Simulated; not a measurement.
# The substitutional impurity Ir_Mo in Na2MoO4 (Fd-3m) at charge −1

One charge state (−1) of a substitutional impurity in Na2MoO4 (Fd-3m), run in a cell of 56 host atoms with 1 Mo taken out and 1 Ir put in.

Program: an electronic-structure code. Level of theory: plane-wave PAW DFT, PBEsol; relaxation and single points of a defect supercell at fixed charge in a uniform background. Results are calculated unless marked as measured.

### Step 1. The structure

The cell holds 56 atoms: 16 Na, 7 Mo, 1 Ir and 32 O. Its edges and angles: a = 9.086 Å, b = 9.086 Å, c = 9.086 Å, α = 90.0°, β = 90.0°, γ = 90.0°. It derives from Na2MoO4 (space group Fd-3m). Nearest the centre at fractional (0.500, 0.500, 0.500): Ir20 at 0.00 Å, O30 at 1.77 Å, O39 at 1.77 Å, O36 at 1.77 Å, O49 at 1.77 Å, O26 at 3.74 Å, O27 at 3.74 Å, O25 at 3.74 Å. The cell carries charge −1.

Known beforehand: the electronic dielectric constant, 2.94, and the static one, 6.43, from a response run on this crystal (DFPT, PBEsol) at that run's own cell.

The cell's shortest repeat is 9.1 Å.

### Step 2. Relaxation, PBEsol

Each atom starts 0.05 Å or so off its site in a random direction: a symmetric start keeps its symmetry, and would miss off-centre moves and Jahn–Teller distortions. Forces are taken at one point at (¼, ¼, ¼). The cell holds 1 electron more than the neutral one, with a uniform background that keeps it neutral on the whole.

Input file qm1.relax/input.yaml:

```yaml
crystal:
  lattice:
    - [9.08573038, 0.0, 0.0]
    - [0.0, 9.08573038, 0.0]
    - [0.0, 0.0, 9.08573038]
  atoms:
    - { symbol: Na, position: [0.125, 0.125, 0.125] }
    - { symbol: Na, position: [0.125, 0.625, 0.625] }
    - { symbol: Na, position: [0.625, 0.125, 0.625] }
    - { symbol: Na, position: [0.625, 0.625, 0.125] }
    - { symbol: Na, position: [0.125, 0.375, 0.375] }
    - { symbol: Na, position: [0.125, 0.875, 0.875] }
    - { symbol: Na, position: [0.625, 0.375, 0.875] }
    - { symbol: Na, position: [0.625, 0.875, 0.375] }
    - { symbol: Na, position: [0.375, 0.375, 0.125] }
    - { symbol: Na, position: [0.375, 0.875, 0.625] }
    - { symbol: Na, position: [0.875, 0.375, 0.625] }
    - { symbol: Na, position: [0.875, 0.875, 0.125] }
    - { symbol: Na, position: [0.375, 0.125, 0.375] }
    - { symbol: Na, position: [0.375, 0.625, 0.875] }
    - { symbol: Na, position: [0.875, 0.125, 0.875] }
    - { symbol: Na, position: [0.875, 0.625, 0.375] }
    - { symbol: Mo, position: [0.0, 0.0, 0.5] }
    - { symbol: Mo, position: [0.0, 0.5, 0.0] }
    - { symbol: Mo, position: [0.5, 0.0, 0.0] }
    - { symbol: Mo, position: [0.5, 0.5, 0.5] }
    - { symbol: Mo, position: [0.25, 0.25, 0.75] }
    - { symbol: Mo, position: [0.25, 0.75, 0.25] }
    - { symbol: Mo, position: [0.75, 0.25, 0.25] }
    - { symbol: Mo, position: [0.75, 0.75, 0.75] }
    - { symbol: O, position: [0.36275759, 0.36275759, 0.86275759] }
    - { symbol: O, position: [0.36275759, 0.86275759, 0.36275759] }
    - { symbol: O, position: [0.86275759, 0.36275759, 0.36275759] }
    - { symbol: O, position: [0.86275759, 0.86275759, 0.86275759] }
    - { symbol: O, position: [0.38724241, 0.11275759, 0.11275759] }
    - { symbol: O, position: [0.38724241, 0.61275759, 0.61275759] }
    - { symbol: O, position: [0.88724241, 0.11275759, 0.61275759] }
    - { symbol: O, position: [0.88724241, 0.61275759, 0.11275759] }
    - { symbol: O, position: [0.11275759, 0.11275759, 0.38724241] }
    - { symbol: O, position: [0.11275759, 0.61275759, 0.88724241] }
    - { symbol: O, position: [0.61275759, 0.11275759, 0.88724241] }
    - { symbol: O, position: [0.61275759, 0.61275759, 0.38724241] }
    - { symbol: O, position: [0.11275759, 0.38724241, 0.11275759] }
    - { symbol: O, position: [0.11275759, 0.88724241, 0.61275759] }
    - { symbol: O, position: [0.61275759, 0.38724241, 0.61275759] }
    - { symbol: O, position: [0.61275759, 0.88724241, 0.11275759] }
    - { symbol: O, position: [0.13724241, 0.13724241, 0.86275759] }
    - { symbol: O, position: [0.13724241, 0.63724241, 0.36275759] }
    - { symbol: O, position: [0.63724241, 0.13724241, 0.36275759] }
    - { symbol: O, position: [0.63724241, 0.63724241, 0.86275759] }
    - { symbol: O, position: [0.13724241, 0.36275759, 0.63724241] }
    - { symbol: O, position: [0.13724241, 0.86275759, 0.13724241] }
    - { symbol: O, position: [0.63724241, 0.36275759, 0.13724241] }
    - { symbol: O, position: [0.63724241, 0.86275759, 0.63724241] }
    - { symbol: O, position: [0.38724241, 0.38724241, 0.38724241] }
    - { symbol: O, position: [0.38724241, 0.88724241, 0.88724241] }
    - { symbol: O, position: [0.88724241, 0.38724241, 0.88724241] }
    - { symbol: O, position: [0.88724241, 0.88724241, 0.38724241] }
    - { symbol: O, position: [0.36275759, 0.13724241, 0.63724241] }
    - { symbol: O, position: [0.36275759, 0.63724241, 0.13724241] }
    - { symbol: O, position: [0.86275759, 0.13724241, 0.13724241] }
    - { symbol: O, position: [0.86275759, 0.63724241, 0.63724241] }
  supercell: [1, 1, 1]
  defects: [{ substitution: { at: 19, symbol: Ir } }]
total_charge: -1
basis:
  ecutwfc: 420
  xc_grid: 2
hamiltonian:
  xc: pbesol
kpoints:
  mp_grid: { grid: [1, 1, 1], shift: [0.25, 0.25, 0.25] }
scf:
  occupations: { method: fixed }
  max_iter: 80
output:
  forces: true
  charged_corrections: { epsilon: 2.94, static_epsilon: 6.43 }
relax:
  f_tol: 0.02
  max_steps: 80
  random_displacement: { amplitude: 0.05, seed: 1593 }
checkpoint:
  write: "../qm1.relax.run"
  compress: false
  write_wavefunctions: true
  write_every: 100000
```

Command:

```console
dft run input.yaml --threads 4 --pin off --max-ram 7536MiB --backend cpu --events-out ev --progress --plain --runs-dir out
```

Numbers of over 12 decimals in the logs are rounded to 6 here.

Log:

```text
[... repeated set-up lines and file paths are left out, and long positions are rounded to six places ...]
Engine: dft, aarch64-unknown-linux-gnu
Pseudopotentials: kind: paw
Pseudopotential: Na, paw, valence charge 9, recommended cutoff 420 eV (normal), Na.paw
Pseudopotential: Mo, paw, valence charge 14, recommended cutoff 420 eV (normal), Mo.paw
Pseudopotential: Ir, paw, valence charge 17, recommended cutoff 420 eV (normal), Ir.paw
Pseudopotential: O, paw, valence charge 6, recommended cutoff 420 eV (normal), O.paw
Functional definition: PBEsol
  exchange = pbesol_x
  correlation = pbesol_c
Crystal: 56 atoms, lattice volume = 750.032 Å³
Basis set: ecut = 420 eV, 14771 PW (Γ), exchange–correlation on 128×128×128 points (8 copies of the dense FFT grid, shifted against one another)
Bands: 282, of which v1, the nominal top of the filled ones, is band 226 counted from 1 (225 counted from 0)
Symmetry: 1 space group operations
k-points: 1
Non-local potential: Na, projectors of the file, l = 0: 3, l = 1: 2, l = 2: 1
Non-local potential: Mo, projectors of the file, l = 0: 3, l = 1: 2, l = 2: 2, l = 3: 1
Non-local potential: Ir, projectors of the file, l = 0: 3, l = 1: 2, l = 2: 2, l = 3: 1
Non-local potential: O, projectors of the file, l = 0: 2, l = 1: 2, l = 2: 1
PAW form: soft (Blöchl's): semilocal exchange-correlation on the pseudo side does not see the compensation charge
PAW frozen core: Na, regenerated for the run's functional, and the local potential with it (the file was generated under x = pbe(κ = 0.804, μ = 0.219515), c = pbe(β = 0.066725))
PAW frozen core: Mo, regenerated for the run's functional, and the local potential with it (the file was generated under x = pbe(κ = 0.804, μ = 0.219515), c = pbe(β = 0.066725))
PAW frozen core: Ir, regenerated for the run's functional, and the local potential with it (the file was generated under x = pbe(κ = 0.804, μ = 0.219515), c = pbe(β = 0.066725))
PAW frozen core: O, regenerated for the run's functional, and the local potential with it (the file was generated under x = pbe(κ = 0.804, μ = 0.219515), c = pbe(β = 0.066725))
PAW one-centre angular grid: Na, 110 points (default); XC on 64 Gauss nodes
PAW one-centre angular grid: Mo, 590 points (default); XC on 64 Gauss nodes
PAW one-centre angular grid: Ir, 590 points (default); XC on 64 Gauss nodes
PAW one-centre angular grid: O, 110 points (default); XC on 64 Gauss nodes
Initial density: superposition of atomic densities (neutral atoms scaled as one to the charged cell's electrons: chi_scale 0, normalization atom), corrected by the library's trained network
Initial wavefunctions: pseudopotential atomic-orbital guess
Functional: x = pbesol(κ = 0.804, μ = 0.123457), c = pbesol(β = 0.046)
SCF iter   1: F=—  HF=-87661.555866 eV  |F-HF|=—  |Δ(HF+E_count)|=         —  Δρ=2.04e-2  dr2=4.98e0  ethr=1.77e-3  ⟨swp⟩=5.0  Hψ=953  notcnv=0  defer=48
preconditioner: auto → Resta (q_TF=auto, 2.507 Å⁻¹)  ε∞=3.7  [insulator: Δε(μ)=1.321 eV  Ē_g=15.712 eV  n_scr=202 (ndim 8)  ℏωp=25.6 eV  f_vac=0.051  ε∞_Penn≈3.7]
SCF iter   2: F=—  HF=-87660.328749 eV  |F-HF|=—  |Δ(HF+E_count)|=    1.23e0  Δρ=8.24e-3  dr2=9.65e-1  ethr=1.10e-3  ⟨swp⟩=2.0  Hψ=414  notcnv=0  defer=43
SCF iter   3: F=—  HF=-87660.167168 eV  |F-HF|=—  |Δ(HF+E_count)|=   1.62e-1  Δρ=6.07e-3  dr2=3.36e-1  ethr=2.14e-4  ⟨swp⟩=3.0  Hψ=508  notcnv=0  defer=52
SCF iter   4: F=—  HF=-87660.114244 eV  |F-HF|=—  |Δ(HF+E_count)|=   5.29e-2  Δρ=2.07e-3  dr2=9.70e-2  ethr=7.44e-5  ⟨swp⟩=2.0  Hψ=341  notcnv=0  defer=53
SCF iter   5: F=—  HF=-87660.103271 eV  |F-HF|=—  |Δ(HF+E_count)|=   1.10e-2  Δρ=2.71e-3  dr2=1.15e-1  ethr=2.15e-5  ⟨swp⟩=2.0  Hψ=348  notcnv=0  defer=54
SCF iter   6: F=—  HF=-87660.095030 eV  |F-HF|=—  |Δ(HF+E_count)|=   8.24e-3  Δρ=9.13e-4  dr2=1.09e-2  ethr=2.15e-5  ⟨swp⟩=2.0  Hψ=304  notcnv=0  defer=45
SCF iter   7: F=—  HF=-87660.094402 eV  |F-HF|=—  |Δ(HF+E_count)|=   6.27e-4  Δρ=4.87e-4  dr2=2.66e-3  ethr=2.40e-6  ⟨swp⟩=2.0  Hψ=338  notcnv=0  defer=43
SCF iter   8: F=—  HF=-87660.101204 eV  |F-HF|=—  |Δ(HF+E_count)|=   6.80e-3  Δρ=1.57e-4  dr2=3.98e-4  ethr=5.89e-7  ⟨swp⟩=2.0  Hψ=338  notcnv=0  defer=42
SCF iter   9: F=—  HF=-87660.101213 eV  |F-HF|=—  |Δ(HF+E_count)|=   9.09e-6  Δρ=5.27e-5  dr2=2.24e-5  ethr=8.81e-8  ⟨swp⟩=2.0  Hψ=293  notcnv=0  defer=42
SCF iter  10: F=-87660.101215 eV  HF=-87660.101220 eV  |F-HF|=5.07e-6  |Δ(HF+E_count)|=   7.39e-6  Δρ=2.71e-5  dr2=8.87e-6  ethr=2.21e-9  ⟨swp⟩=4.0  Hψ=814  notcnv=0
SCF 1 converged in 10 iterations: F = -87660.101215 eV  dr2 = 8.87e-6
  greatest PAW one-centre occupation: 1.000 electrons in one spin orbital (limit 2), on the Ir atom at site 19 (counted from 0), in its partial waves of l = 0
relax step   1: F+E_penalty+E_count = -87660.10121522 eV  Δ(F+E_penalty+E_count) = +0.000e0 eV  max|allowed force component| = 3.455e0 eV/Å  Δτ_max = 0.0000 Å  (10 SCF iters, dr2 threshold 1.00e-5 eV, accepted)
[... the SCF cycles and remarks between the steps are left out from here to the last step ...]
relax step   2: F+E_penalty+E_count = -87661.61263292 eV  Δ(F+E_penalty+E_count) = -1.511e0 eV  max|allowed force component| = 8.938e-1 eV/Å  Δτ_max = 0.0863 Å  (8 SCF iters, dr2 threshold 1.00e-4 eV, accepted)
relax step   3: F+E_penalty+E_count = -87661.82584009 eV  Δ(F+E_penalty+E_count) = -2.132e-1 eV  max|allowed force component| = 2.046e-1 eV/Å  Δτ_max = 0.0570 Å  (8 SCF iters, dr2 threshold 4.99e-5 eV, accepted)
relax step   4: F+E_penalty+E_count = -87661.84343797 eV  Δ(F+E_penalty+E_count) = -1.760e-2 eV  max|allowed force component| = 2.128e-2 eV/Å  Δτ_max = 0.0372 Å  (8 SCF iters, dr2 threshold 2.62e-6 eV, accepted)
SCF iter   1: F=—  HF=-87661.835715 eV  |F-HF|=—  |Δ(HF+E_count)|=         —  Δρ=6.18e-4  dr2=1.41e-3  ethr=6.15e-6  ⟨swp⟩=5.0  Hψ=520  notcnv=0  defer=54
SCF iter   2: F=—  HF=-87661.835504 eV  |F-HF|=—  |Δ(HF+E_count)|=   2.11e-4  Δρ=3.40e-4  dr2=4.76e-4  ethr=3.13e-7  ⟨swp⟩=2.0  Hψ=402  notcnv=0  defer=49
SCF iter   3: F=—  HF=-87661.835410 eV  |F-HF|=—  |Δ(HF+E_count)|=   9.38e-5  Δρ=2.10e-4  dr2=2.64e-4  ethr=1.05e-7  ⟨swp⟩=2.0  Hψ=345  notcnv=0  defer=39
SCF iter   4: F=—  HF=-87661.835377 eV  |F-HF|=—  |Δ(HF+E_count)|=   3.37e-5  Δρ=5.98e-5  dr2=2.63e-5  ethr=5.85e-8  ⟨swp⟩=2.0  Hψ=345  notcnv=0  defer=39
SCF iter   5: F=—  HF=-87661.843688 eV  |F-HF|=—  |Δ(HF+E_count)|=   8.31e-3  Δρ=2.80e-5  dr2=4.57e-6  ethr=5.81e-9  ⟨swp⟩=2.0  Hψ=461  notcnv=0  defer=39
SCF iter   6: F=—  HF=-87661.843689 eV  |F-HF|=—  |Δ(HF+E_count)|=   9.70e-7  Δρ=1.18e-5  dr2=8.95e-7  ethr=1.01e-9  ⟨swp⟩=2.0  Hψ=421  notcnv=0  defer=39
SCF iter   7: F=—  HF=-87661.843690 eV  |F-HF|=—  |Δ(HF+E_count)|=   4.10e-7  Δρ=6.75e-6  dr2=3.61e-7  ethr=1.98e-10  ⟨swp⟩=2.0  Hψ=345  notcnv=0  defer=39
SCF iter   8: F=-87661.843690 eV  HF=-87661.843690 eV  |F-HF|=5.30e-8  |Δ(HF+E_count)|=   1.13e-8  Δρ=3.13e-6  dr2=8.99e-8  ethr=2.21e-11  ⟨swp⟩=2.0  Hψ=885  notcnv=0
SCF 5 converged in 8 iterations: F = -87661.843690 eV  dr2 = 8.99e-8
relax step   5: F+E_penalty+E_count = -87661.84368965 eV  Δ(F+E_penalty+E_count) = -2.517e-4 eV  max|allowed force component| = 9.379e-3 eV/Å  Δτ_max = 0.0052 Å  (8 SCF iters, accepted)
NSCF: frozen V_eff on 1 k-points
the band table was solved once a step of the walk had ended and its energy, with any forces and stress, was formed, with the checks that follow a solve (1103 applications of the Hamiltonian). They found nothing against the state; [...]
SCF converged after 8 iterations
Free energy (F): -87661.843690 eV
Harris-Foulkes:  -87661.843690 eV  (|F-HF|=5.30e-8)
Internal energy: -87661.843690 eV  (E = F + TS)
E sigma→0 (E₀):  -87661.843690 eV
Fermi energy:    7.611261 eV
--- Per-component energies (eV) ---
  E_band       = -5656.623307
  E_kinetic    = 11212.520086
  E_local      = -42428.711559  (includes V_loc(G=0)·N_el)
  E_nonlocal   = 4482.107659
  E_hartree    = 14874.868356
  E_xc         = -4480.250071
  E_vxc        = -5671.444022  (∫ρ·V_xc dr)
  E_paw        = -40014.456282  (= ΣΔE_a)
  E_vpaw       = -3000.914271  (= ΣTr[D̂ρ^β])
  E_aug_tail   = 0.079998  (compensation charges beyond the density's cutoff)
  E_ewald      = -31311.736569
  E_core_change = 3.734693  (= ΣΔE_core)
  E_smearing   = -0.000000  (= −TS)
  E_closure    = 0.000000  (closes the sum)
  E_deformation_potential = -13.982706  (in the stress; not in F)
  Σ components = -87661.843690   (vs F -87661.843690, Δ=0.00e0)
--- Forces (eV/Å), atoms counted from 1 ---
  atom   1  Na    -0.00121098    -0.00087456    -0.00046014
  atom   2  Na    -0.00150372    -0.00027219    -0.00006935
  [... 17 atoms left out ...]
  atom  20  Ir     0.00174126    -0.00148504     0.00852552
  [... 4 atoms left out ...]
  atom  25  O     -0.00046374    -0.00476911     0.00007110
  atom  26  O     -0.00081482     0.00208355    -0.00050912
  atom  27  O     -0.00101502     0.00065999    -0.00171874
  [... 2 atoms left out ...]
  atom  30  O     -0.00091266    -0.00114485    -0.00200227
  [... 5 atoms left out ...]
  atom  36  O     -0.00037600     0.00003319    -0.00523129
  [... 2 atoms left out ...]
  atom  39  O     -0.00193955    -0.00041093    -0.00238864
  [... 8 atoms left out ...]
  atom  48  O      0.00084488    -0.00090971     0.00259568
  atom  49  O      0.00153518     0.00169492    -0.00160472
  [... 6 atoms left out ...]
  atom  56  O      0.00113925    -0.00254947    -0.00072698
  max |Σ_I F_I| component: 1.66e-5 eV/Å
--- Charged-cell corrections in eV (Makov–Payne, q = -1.000 e, ε = 6.430) ---
  F (periodic)     = -87661.843690  (uncorrected; the corrections below are reported, never added to it)
  E_corr1          = +0.349668  (monopole, q²α_M/2εL)
  F Makov-Payne    = -87661.494022  (F + E_corr1; no measured alignment; for a localised charge, not one spread in a band: unchecked)
  no potential alignment in this run, which stands beside a crystal: run the host's input off dft write-host-input, and read the two finished runs by dft place-levels (neither reads a slab, a wire or a sheet, whose cell leaves a vacuum)
--- Band table (eV) ---
  k-point 0: bands = ["-86.2954", "-56.0895", "-56.0888", "-56.0885", [... 274 left out ...] "14.2838", "14.6606", "14.6616", "14.6936"]
--- Relaxed structure (5 steps of the walk, 5 accepted, 0 SCFs on fresh bases) ---
  F+E_penalty+E_count = -87661.84368965 eV   max|allowed force component| = 9.379e-3 eV/Å
  atoms:
    - { symbol: Na, position: [0.126725, 0.125935, 0.125378] }
    - { symbol: Na, position: [0.130734, 0.622870, 0.622441] }
    [... 17 atoms left out ...]
    - { symbol: Ir, position: [0.500639, 0.500164, 0.498914] }
    [... 4 atoms left out ...]
    - { symbol: O, position: [0.360700, 0.360096, 0.865937] }
    - { symbol: O, position: [0.360953, 0.866290, 0.359612] }
    - { symbol: O, position: [0.867204, 0.360056, 0.359589] }
    [... 2 atoms left out ...]
    - { symbol: O, position: [0.382648, 0.618228, 0.618046] }
    [... 5 atoms left out ...]
    - { symbol: O, position: [0.619585, 0.618588, 0.381396] }
    [... 2 atoms left out ...]
    - { symbol: O, position: [0.618906, 0.382008, 0.617858] }
    [... 8 atoms left out ...]
    - { symbol: O, position: [0.640939, 0.866529, 0.639585] }
    - { symbol: O, position: [0.382276, 0.381384, 0.381358] }
    [... 6 atoms left out ...]
    - { symbol: O, position: [0.867330, 0.640249, 0.639606] }
```

The job ended after 52 s (4 threads of Arm Neoverse V1, shared host; peak memory 1.6 GiB).

Step by step:

```csv
step,energy less that of the first step (eV),largest force component (eV/Å)
1,0.0000,3.4552
2,-1.5114,0.8938
3,-1.7246,0.2046
4,-1.7422,0.0213
5,-1.7425,0.0094
```

The atoms that moved most (Å, from the sites as typed, ahead of the random displacement, the mean shift of all atoms taken out):

```csv
atom,dx,dy,dz,length
O49,-0.053,-0.055,-0.050,0.091
O36,0.054,0.052,-0.050,0.090
O30,-0.050,0.048,0.052,0.087
O39,0.048,-0.049,0.050,0.084
Na11,-0.046,0.021,-0.021,0.055
Na3,-0.021,0.045,-0.020,0.054
Na7,-0.021,0.021,-0.045,0.054
Na10,0.021,-0.045,-0.020,0.054
```

The largest force component ends at 0.0094 eV/Å, within the tolerance of 0.02 eV/Å. The energy fell by 1.74 eV, counted from the randomly displaced start.

Neighbours of Ir20 at the end:

```csv
atom,distance (Å)
O49,1.861
O36,1.862
O30,1.863
O39,1.864
Na9,3.710
Na4,3.711
Na5,3.714
Na10,3.715
Na2,3.715
Na8,3.715
Na13,3.716
Na3,3.716
Na11,3.716
Na16,3.718
Na14,3.720
Na7,3.720
```

(Continued in part 2 of 2.)

[Logs are printed without paths, hosts, clocks, repeated set-up lines and the standing remarks that a program may print on its own settings, such as how far it seeks lower states.]

[Hosts, paths, dates, database ids (printed as entryN), source tags and the programs' standing remarks are cut or masked in the printed files.]

[A defect's name tells the site on which it was built; relaxed atoms can leave that site.]

[For some hosts the program warned that the k-mesh of the response run may be too coarse for force constants and the static dielectric constant; such warnings are not shown here.]
